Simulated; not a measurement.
**Formation energy and levels of the antisite Zn_S in ZnS (F-43m)**

Aim: at which Fermi levels does Zn_S in ZnS (F-43m) change its charge? The model is a cell of 54 host atoms with 1 S taken out and 1 Zn put in.

Program: an electronic-structure code. Level of theory: place-levels on r2SCAN runs: charge-transition levels and formation energies with image-charge correction and potential alignment at the atomic sites; PAW set soft_1. Results are calculated unless marked as measured.

The experiments to compare with:

“Electronic, vibrational, and thermodynamic properties of ZnS (zincblende and rocksalt structure)” (2009, arxiv:0911.5022) quotes from earlier work for ZnS, zincblende (literature value, sample not described, 19 K): band gap (direct gap E0 at Gamma) 3.85 eV [literature value at 19 K; includes electron-phonon renormalization, which the paper puts …].

## Step 1: Set-up

The cell holds 54 atoms: 28 Zn and 26 S. Its edges and angles: a = 11.435 Å, b = 11.435 Å, c = 11.435 Å, α = 60.0°, β = 60.0°, γ = 60.0°. It derives from ZnS (space group F-43m). Nearest the centre at fractional (0.250, 0.583, 0.583): Zn10 at 0.00 Å, Zn35 at 2.33 Å, Zn17 at 2.33 Å, Zn29 at 2.33 Å, Zn33 at 2.33 Å, S16 at 3.81 Å, S12 at 3.81 Å, S52 at 3.81 Å.

Known beforehand: the electronic dielectric constant, 6.09, and the static one, 9.21, computed on the host (DFPT, PBEsol, on the r2SCAN cell), and a cell off the functional's own equilibrium shifts the ionic part.

The cell's shortest repeat is 11.4 Å.

## Step 2: Charge states

A transition level is the Fermi level at which two charge states cost the same, so each charge needs its own total energy, at its own relaxed structure.

Random displacements of about 0.05 Å break the site symmetry at the start, so that the relaxation can reach a distorted minimum if there is one. Forces are taken at one point at (¼, ¼, ¼). The cell holds 2 electrons more than the neutral one, with a uniform background that keeps it neutral on the whole.

The sampling was tested on the host first: at the k-points planned (1x1x1 shifted 0.25 0.25 0.25) its energy lies 0.049 eV an atom from the dense-mesh value, so the final energies take a denser sampling.

One state's input; the others differ in charge, spin, start and seed, and in occupations where the table says so.

File qm2.relax/input.yaml:

```yaml
crystal:
  lattice:
    - [0.0, 8.08548368, 8.08548368]
    - [8.08548368, 0.0, 8.08548368]
    - [8.08548368, 8.08548368, 0.0]
  atoms:
    - { symbol: Zn, position: [0.0, 0.0, 0.0] }
    - { symbol: S, position: [0.25, 0.25, 0.25] }
[... 1 atom line left out ...]
    - { symbol: S, position: [0.25, 0.25, 0.58333333] }
    - { symbol: Zn, position: [0.0, 0.0, 0.66666667] }
    - { symbol: S, position: [0.25, 0.25, 0.91666667] }
[... 1 atom line left out ...]
    - { symbol: S, position: [0.25, 0.58333333, 0.25] }
[... 1 atom line left out ...]
    - { symbol: Zn, position: [0.25, 0.58333333, 0.58333333] }
[... 1 atom line left out ...]
    - { symbol: S, position: [0.25, 0.58333333, 0.91666667] }
    - { symbol: Zn, position: [0.0, 0.66666667, 0.0] }
    - { symbol: S, position: [0.25, 0.91666667, 0.25] }
[... 1 atom line left out ...]
    - { symbol: S, position: [0.25, 0.91666667, 0.58333333] }
    - { symbol: Zn, position: [0.0, 0.66666667, 0.66666667] }
[... 4 atom lines left out ...]
    - { symbol: S, position: [0.58333333, 0.25, 0.58333333] }
[... 2 atom lines left out ...]
    - { symbol: Zn, position: [0.33333333, 0.33333333, 0.0] }
    - { symbol: S, position: [0.58333333, 0.58333333, 0.25] }
[... 1 atom line left out ...]
    - { symbol: S, position: [0.58333333, 0.58333333, 0.58333333] }
    - { symbol: Zn, position: [0.33333333, 0.33333333, 0.66666667] }
[... 3 atom lines left out ...]
    - { symbol: Zn, position: [0.33333333, 0.66666667, 0.33333333] }
[... 1 atom line left out ...]
    - { symbol: Zn, position: [0.33333333, 0.66666667, 0.66666667] }
[... 10 atom lines left out ...]
    - { symbol: S, position: [0.91666667, 0.58333333, 0.58333333] }
[... 1 atom line left out ...]
    - { symbol: S, position: [0.91666667, 0.58333333, 0.91666667] }
[... 3 atom lines left out ...]
    - { symbol: S, position: [0.91666667, 0.91666667, 0.58333333] }
[... 1 atom line left out ...]
    - { symbol: S, position: [0.91666667, 0.91666667, 0.91666667] }
  host:
    repeats: [3, 3, 3]
    atoms:
      - { symbol: Zn, position: [0.0, 0.0, 0.0] }
      - { symbol: S, position: [0.75, 0.75, 0.75] }
total_charge: -2
basis:
  ecutwfc: 500
  xc_grid: 2
hamiltonian:
  xc: r2scan
  pseudopotentials: { kind: paw, paw: { folder: soft_1 } }
kpoints:
  mp_grid: { grid: [1, 1, 1], shift: [0.25, 0.25, 0.25] }
scf:
  occupations: { method: fixed }
  max_iter: 80
output:
  forces: true
  charged_corrections:
    epsilon: 6.09
    static_epsilon: 9.21
    defect_position: [0.25, 0.583333, 0.583333]
relax:
  f_tol: 0.02
  max_steps: 80
  random_displacement: { amplitude: 0.05, seed: 5133 }
checkpoint:
  write: "../qm2.relax.run"
  compress: false
  write_wavefunctions: true
  write_every: 100000
```

Command:

```
dft run input.yaml --threads 4 --pin off --max-ram 15073MiB --backend cpu --events-out ev --progress --plain --runs-dir out
```

The relaxed structure is kept and the sampling changed to a 2×2×2 shifted mesh.

The run of this state that the levels use, under r2SCAN:

File qm2.point/input.yaml:

```yaml
crystal:
  checkpoint: "../qm2.relax.run"
  host: checkpoint
total_charge: -2
basis:
  ecutwfc: 500
  xc_grid: 2
hamiltonian:
  xc: r2scan
  pseudopotentials: { kind: paw, paw: { folder: soft_1 } }
kpoints:
  mp_grid: { grid: [2, 2, 2], shift: [0.5, 0.5, 0.5] }
scf:
  occupations: { method: fermi_dirac, width: 0.01 }
  max_iter: 80
output:
  forces: true
  eigenvalues: true
  charged_corrections:
    epsilon: 6.09
    static_epsilon: 9.21
    defect_position: [0.25, 0.583333, 0.583333]
  eigenstates: { localisation: true }
  populations: true
  band_densities: [{ bands: [v1, v1] }, { bands: [c1, c1] }]
  write_density: true
  write_potential: true
  volumetric_format: npy
  elf: true
checkpoint:
  read: "../qm2.relax.run"
  write: "../qm2.point.run"
  compress: false
  write_wavefunctions: false
  write_every: 100000
```

Relaxations under r2SCAN at one point at (¼, ¼, ¼); times on 4 threads of Arm Neoverse V2, shared host:

| charge | moment (μB) | occupations | outcome | steps | largest displacement against the far atoms (Å) | time |
| --- | --- | --- | --- | --- | --- | --- |
| −2 | 0 | fixed | converged | 21 | 1.07 | 10 min |
| −1 | 1 | fixed | converged | 16 | 0.96 | 16 min |
| 0 | 0 | fixed | converged | 11 | 0.60 | 5.1 min |
| +1 | 1 | fixed | converged | 6 | 0.29 | 7.1 min |
| +2 | 0 | fixed | converged | 6 | 0.45 | 3.1 min |
| −2 | 2 | fixed | converged | 24 | 0.56 | 23 min |

Single points under r2SCAN at a 2×2×2 shifted mesh; times on 4 threads of Arm Neoverse V2, shared host:

| charge | moment (μB) | occupations | outcome | time |
| --- | --- | --- | --- | --- |
| −2 | 0 | fermi-dirac | converged | 3.2 min |
| −1 | 1 | fermi-dirac | converged | 7.3 min |
| 0 | 0 | fermi-dirac | converged | 3.1 min |
| +1 | 1 | fermi-dirac | converged | 7.3 min |
| +2 | 0 | fermi-dirac | converged | 2.7 min |
| −2 | 2 | fermi-dirac | converged | 7.6 min |

Distances (Å) from Zn10 to the nearest atoms after relaxation with r2SCAN:

| charge | moment (μB) | 1. | 2. | 3. | 4. | 5. | 6. |
| --- | --- | --- | --- | --- | --- | --- | --- |
| −2 | 0 | Zn 2.24 | Zn 2.24 | Zn 2.37 | Zn 2.40 | S 3.44 | S 3.61 |
| −2 | 2 | Zn 2.28 | Zn 2.28 | Zn 2.28 | Zn 2.30 | S 3.64 | S 3.75 |
| −1 | 1 | Zn 2.29 | Zn 2.34 | Zn 2.39 | Zn 2.42 | S 3.52 | S 3.71 |
| 0 | 0 | Zn 2.34 | Zn 2.40 | Zn 2.40 | Zn 2.48 | S 3.61 | S 3.61 |
| +1 | 1 | Zn 2.41 | Zn 2.59 | Zn 2.61 | Zn 2.69 | S 3.73 | S 3.76 |
| +2 | 0 | Zn 2.72 | Zn 2.72 | Zn 2.72 | Zn 2.83 | S 3.79 | S 3.79 |

## Step 3: Placing the levels, r2SCAN

A charged cell interacts with its images and the background, and its potential has another zero than the host's. place-levels removes the first by a point-charge model, screened by the static dielectric constant since the ions have relaxed around the charge, and the second by comparing potentials at atoms far from the defect.

The host is a run of the defect-free crystal in the same cutoffs, grids and k-points, so that basis and sampling errors cancel in part in the differences. The host is run in a cell of 2 atoms on a matching mesh. Its band edges are searched through the zone by a band path, so the gap is smaller than, or equal to, that on the mesh. Chemical potentials are energies per atom of S (S12 rings, Pnnm, not the stable S8 form) and Zn (hcp), run with the same functional and cutoff.

File levels.point.yaml:

```yaml
host:
  run: host.point.run
states: [qm2.point.run, qm1_M1.point.run, q0.point.run, qp1_M1.point.run, qp2.point.run, qm2_M2.point.run]
geometry_from:
  qm2.point.run: qm2.relax.run
  qm1_M1.point.run: qm1_M1.relax.run
  q0.point.run: q0.relax.run
  qp1_M1.point.run: qp1_M1.relax.run
  qp2.point.run: qp2.relax.run
  qm2_M2.point.run: qm2_M2.relax.run
  host.point.run: host.relax.run
chemical_potentials:
  S:
    energy: -905.804739
    dataset: "<sha256 of the dataset>"
  Zn:
    energy: -3325.676395
    dataset: "<sha256 of the dataset>"
epsilon: 6.09
static_epsilon: 9.21
vertical:
  - { from: qm2.point.run, to: qm2.point_neutral.run }
  - { from: qm1_M1.point.run, to: qm1_M1.point_neutral.run }
  - { from: qp1_M1.point.run, to: qp1_M1.point_neutral.run }
  - { from: qp2.point.run, to: qp2.point_neutral.run }
  - { from: qm2_M2.point.run, to: qm2_M2.point_neutral.run }
```

Command:

```
dft place-levels levels.point.yaml -- --threads 4 --pin off --max-ram 15073MiB
```

Numbers of over 12 decimals in the logs are rounded to 6 here.

The program printed:

```text
[... repeated set-up lines and file paths are left out, and long positions are rounded to six places ...]
(+2/+1) 1.381 eV above the valence edge, 1.315 eV under the conduction edge
(+1/0) 1.614 eV above the valence edge, 1.082 eV under the conduction edge
(0/-1) 2.325 eV above the valence edge, 0.371 eV under the conduction edge
(-1/-2) 2.934 eV above the valence edge (+3.190 eV without the band-filling correction), in the conduction band
formation energy of charge +2: +2.328 eV with the Fermi level at the valence edge
formation energy of charge +1: +3.709 eV with the Fermi level at the valence edge
formation energy of charge 0: +5.323 eV with the Fermi level at the valence edge
formation energy of charge -1: +7.647 eV with the Fermi level at the valence edge
formation energy of charge -2: +10.582 eV with the Fermi level at the valence edge
vertical -2 to 0: no energy, since no alignment is typed
  the change from vertical[0].from (qm2.point.run) to vertical[0].to (qm2.point_neutral.run): by its potential at epsilon 6.09 it stands at 0.235 0.591 0.608, with an rms radius of about 1.6 Å (1.6 0.0 0.0 Å across the planes of the cell's vectors); [...]
vertical -1 to 0: no energy, since no alignment is typed
  the change from vertical[1].from (qm1_M1.point.run) to vertical[1].to (qm1_M1.point_neutral.run): by its potential at epsilon 6.09 it stands at 0.220 0.608 0.601, with an rms radius of about 1.7 Å (1.7 0.0 0.0 Å across the planes of the cell's vectors); [...]
vertical +1 to 0: no energy, since no alignment is typed
  the change from vertical[2].from (qp1_M1.point.run) to vertical[2].to (qp1_M1.point_neutral.run): by its potential at epsilon 6.09 it stands at 0.255 0.593 0.587, with an rms radius of about 1.8 Å (1.1 1.0 1.1 Å across the planes of the cell's vectors); [...]
vertical +2 to 0: no energy, since no alignment is typed
  the change from vertical[3].from (qp2.point.run) to vertical[3].to (qp2.point_neutral.run): by its potential at epsilon 6.09 it stands at 0.256 0.589 0.589, with an rms radius of about 2.2 Å (1.3 1.3 1.3 Å across the planes of the cell's vectors); [...]
vertical -2 to 0: no energy, since no alignment is typed
  the change from vertical[4].from (qm2_M2.point.run) to vertical[4].to (qm2_M2.point_neutral.run): by its potential at epsilon 6.09 it stands at 0.253 0.586 0.585, with an rms radius of about 1.6 Å (1.0 0.9 0.9 Å across the planes of the cell's vectors); [...]
  edges by r2scan, gap 2.696 eV; the host is sampled to repeats of 22.87 Å
  the defect's cells are sampled to repeats of 22.87 Å, like sampling
  charge +2: -116731.9348 eV with its correction of +0.771 eV, at epsilon 9.21, aligned at sites: -0.0580 eV, mean over 19 atomic sites at or beyond 5.72 Å from the defect at [0.2500, 0.5833, 0.5833], with +0.000000 for the charge's moments and without [...]
  charge +1: -116724.9619 eV with its correction of +0.184 eV, at epsilon 9.21, aligned at sites: -0.0373 eV, mean over 19 atomic sites at or beyond 5.72 Å from the defect at [0.2500, 0.5833, 0.5833], with +0.000000 for the charge's moments and without [...]
  charge 0: +0.000 eV for its dipole among its images, +0.000 omitted
  charge -1: -116709.8397 eV with its correction of +0.211 eV, at epsilon 9.21, aligned at sites: +0.0103 eV, mean over 19 atomic sites at or beyond 5.72 Å from the defect at [0.2500, 0.5833, 0.5833], with +0.000000 for the charge's moments and without [...]
  charge -2: -116701.0580 eV with its correction of +0.840 eV, at epsilon 9.21, aligned at sites: +0.0233 eV, mean over 19 atomic sites at or beyond 5.72 Å from the defect at [0.2500, 0.5833, 0.5833], with +0.000000 for the charge's moments and without [...]
  charge -2: states[5] (qm2_M2.point.run) stands 0.186 eV higher, with a moment of 2.00 μB against 0.00
  of states[4] (qp2.point.run): it parts from the run that its charge is read beside by 2 carriers, of which the mean alone is read, by its potential at epsilon 6.09, taken for that of held ions (one typed too small widens it): that is narrow, but one of them [...]
  of states[3] (qp1_M1.point.run): its alignment with the host at atomic sites is doubtful: the mean over the far sites moves by -0.0689 eV from their farther parts to their nearer, more than 0.05 eV. [...]
  of states[1] (qm1_M1.point.run): it parts from the run at its places by a charge that spreads by about 1.7 Å along one vector (1.6 Å or more is wide), by its potential at epsilon 6.09, taken for that of held ions (one typed too small widens it), where the [...]
  of states[0] (qm2.point.run): it parts from the run that its charge is read beside by 2 carriers, of which the mean alone is read, by its potential at epsilon 6.09, taken for that of held ions (one typed too small widens it): that is narrow, but one of them [...]
  of states[5] (qm2_M2.point.run): its alignment with the host at atomic sites is doubtful: the mean over the far sites moves by +0.1253 eV from their farther parts to their nearer, more than 0.05 eV. [...]
  of vertical[0].from (qm2.point.run): it parts from the run that its charge is read beside by 2 carriers, of which the mean alone is read, by its potential at epsilon 6.09, taken for that of held ions (one typed too small widens it): that is narrow, but one [...]
  of vertical[1].from (qm1_M1.point.run): stability_check_not_made; [...]
  of vertical[2].from (qp1_M1.point.run): stability_check_not_made
  of vertical[3].from (qp2.point.run): it parts from the run that its charge is read beside by 2 carriers, of which the mean alone is read, by its potential at epsilon 6.09, taken for that of held ions (one typed too small widens it): that is narrow, but one [...]
  of vertical[4].from (qm2_M2.point.run): stability_check_not_made
```

The job ended after 0.59 s (4 threads of Arm Neoverse V2, shared host).

Under r2SCAN the gap is 2.70 eV, (+2/+1) 1.38, (+1/0) 1.61, (0/−1) 2.32, (−1/−2) 2.93 (outside the gap) (with band filling) eV.

Levels between the charges placed, in eV above the valence top:

|  | gap (eV) | (+2/+1) | (+1/0) | (0/−1) | (−1/−2) |
| --- | --- | --- | --- | --- | --- |
| r2SCAN | 2.70 | 1.38 | 1.61 | 2.32 | 2.93 |

Corrections by state:

| charge | moment (μB) | image terms and alignment (eV) | band filling (eV) | ε used | over the lowest of its charge, as the program ranks them, band filling apart (eV) |
| --- | --- | --- | --- | --- | --- |
| +2 | 0.0 | 0.771 | - | 9.21 | 0.000 |
| +1 | 1.0 | 0.184 | - | 9.21 | 0.000 |
| 0 | 0.0 | 0.000 | - | - | 0.000 |
| −1 | 1.0 | 0.211 | - | 9.21 | 0.000 |
| −2 | 0.0 | 0.840 | -0.255 | 9.21 | 0.000 |
| −2 | 2.0 | 0.848 | - | 9.21 | 0.186 |

The charged structures listed were also run neutral, and place-levels reads from each pair, by the potential or the spins, how wide the charge is by which they differ; that can be the carrier of either run.

| charge | rms radius (Å) | spread where it is widest against the cell (Å) | wide from (Å) | reading |
| --- | --- | --- | --- | --- |
| +2 | 2.2 | 1.28 | 1.62 | narrow |
| +1 | 1.8 | 1.12 | 1.62 | narrow |
| −1 | 1.7 | 1.67 | 1.62 | wide |
| −2 | 1.6 | 1.57 | 1.62 | narrow |

The neutral runs of these pairs need not share the spin of the lowest neutral state, and very wide values only mean spread over the cell.

From the program's caveats on the states, each cut to its opening words:

- charge +2, −2: it parts from the run that its charge is read beside by 2 carriers, of which the mean alone is read, by its potential at epsilon 6.09, taken for that of held [...]
- charge +2: its alignment with the host at atomic sites is doubtful: the mean over the far sites moves by -0.1351 eV from their farther parts to their nearer, more than [...]
- charge +1 (1 μB): its alignment with the host at atomic sites is doubtful: the mean over the far sites moves by -0.0689 eV from their farther parts to their nearer, more than [...]
- charge +1 (1 μB), −1 (1 μB), −2 (2 μB): flagged: stability check not made
- charge −1 (1 μB): it parts from the run at its places by a charge that spreads by about 1.7 Å along one vector (1.6 Å or more is wide), by its potential at epsilon 6.09, taken [...]
- charge −1 (1 μB): its alignment with the host at atomic sites is doubtful: the mean over the far sites moves by +0.0563 eV from their farther parts to their nearer, more than [...]
- charge −2: a band-filling correction moves a carrier to the host's band edge, which changes its energy by -0.255 eV
- charge −2: its alignment with the host at atomic sites is doubtful: the mean over the far sites moves by +0.1168 eV from their farther parts to their nearer, more than [...]
- charge −2 (2 μB): its alignment with the host at atomic sites is doubtful: the mean over the far sites moves by +0.1253 eV from their farther parts to their nearer, more than [...]

The host's formation energy from the elements is -0.985 eV per atom; it sets how far the chemical potentials can move.

Limit set by the element alone; other compounds of these elements are not counted. Chemical potentials from the elements' reference states: S 0.00 eV, Zn -1.97 eV. Formation energy by charge state (S-rich; gap 2.70 eV):

| charge | at valence top (eV) | at conduction bottom (eV) | correction included (eV) |
| --- | --- | --- | --- |
| +2 | 4.30 | 9.69 | 0.77 |
| +1 | 5.68 | 8.38 | 0.18 |
| 0 | 7.29 | 7.29 | 0.00 |
| −1 | 9.62 | 6.92 | 0.21 |
| −2 | 12.55 | 7.16 | 0.58 |

| Fermi level (eV) | lowest formation energy (eV) |
| --- | --- |
| 0.00 | 4.30 |
| 0.24 | 4.79 |
| 0.49 | 5.28 |
| 0.73 | 5.77 |
| 0.98 | 6.26 |
| 1.22 | 6.75 |
| 1.47 | 7.15 |
| 1.72 | 7.29 |
| 1.96 | 7.29 |
| 2.21 | 7.29 |
| 2.45 | 7.17 |
| 2.70 | 6.92 |

Limit set by the element alone; other compounds of these elements are not counted. Chemical potentials from the elements' reference states: Zn 0.00 eV, S -1.97 eV. Formation energy by charge state (Zn-rich; gap 2.70 eV):

| charge | at valence top (eV) | at conduction bottom (eV) | correction included (eV) |
| --- | --- | --- | --- |
| +2 | 0.36 | 5.75 | 0.77 |
| +1 | 1.74 | 4.43 | 0.18 |
| 0 | 3.35 | 3.35 | 0.00 |
| −1 | 5.68 | 2.98 | 0.21 |
| −2 | 8.61 | 3.22 | 0.58 |

```json
{"Fermi level (eV)": "0.00", "lowest formation energy (eV)": "0.36"}
{"Fermi level (eV)": "0.24", "lowest formation energy (eV)": "0.85"}
{"Fermi level (eV)": "0.49", "lowest formation energy (eV)": "1.34"}
{"Fermi level (eV)": "0.73", "lowest formation energy (eV)": "1.83"}
{"Fermi level (eV)": "0.98", "lowest formation energy (eV)": "2.32"}
{"Fermi level (eV)": "1.22", "lowest formation energy (eV)": "2.81"}
{"Fermi level (eV)": "1.47", "lowest formation energy (eV)": "3.21"}
{"Fermi level (eV)": "1.72", "lowest formation energy (eV)": "3.35"}
{"Fermi level (eV)": "1.96", "lowest formation energy (eV)": "3.35"}
{"Fermi level (eV)": "2.21", "lowest formation energy (eV)": "3.35"}
{"Fermi level (eV)": "2.45", "lowest formation energy (eV)": "3.23"}
{"Fermi level (eV)": "2.70", "lowest formation energy (eV)": "2.98"}
```

(Continued in part 2 of 2.)

[Logs are printed without paths, hosts, clocks, repeated set-up lines and the standing remarks that a program may print on its own settings, such as how far it seeks lower states.]

[Hosts, paths, dates, database ids (printed as entryN), source tags and the programs' standing remarks are cut or masked in the printed files.]

[Where a table of states has a column of steps, it counts the stored structures, which are thinned; the runs took as many ionic steps or more.]

[A defect's name tells the site on which it was built; relaxed atoms can leave that site.]

[For some hosts the program warned that the k-mesh of the response run may be too coarse for force constants and the static dielectric constant; such warnings are not shown here.]
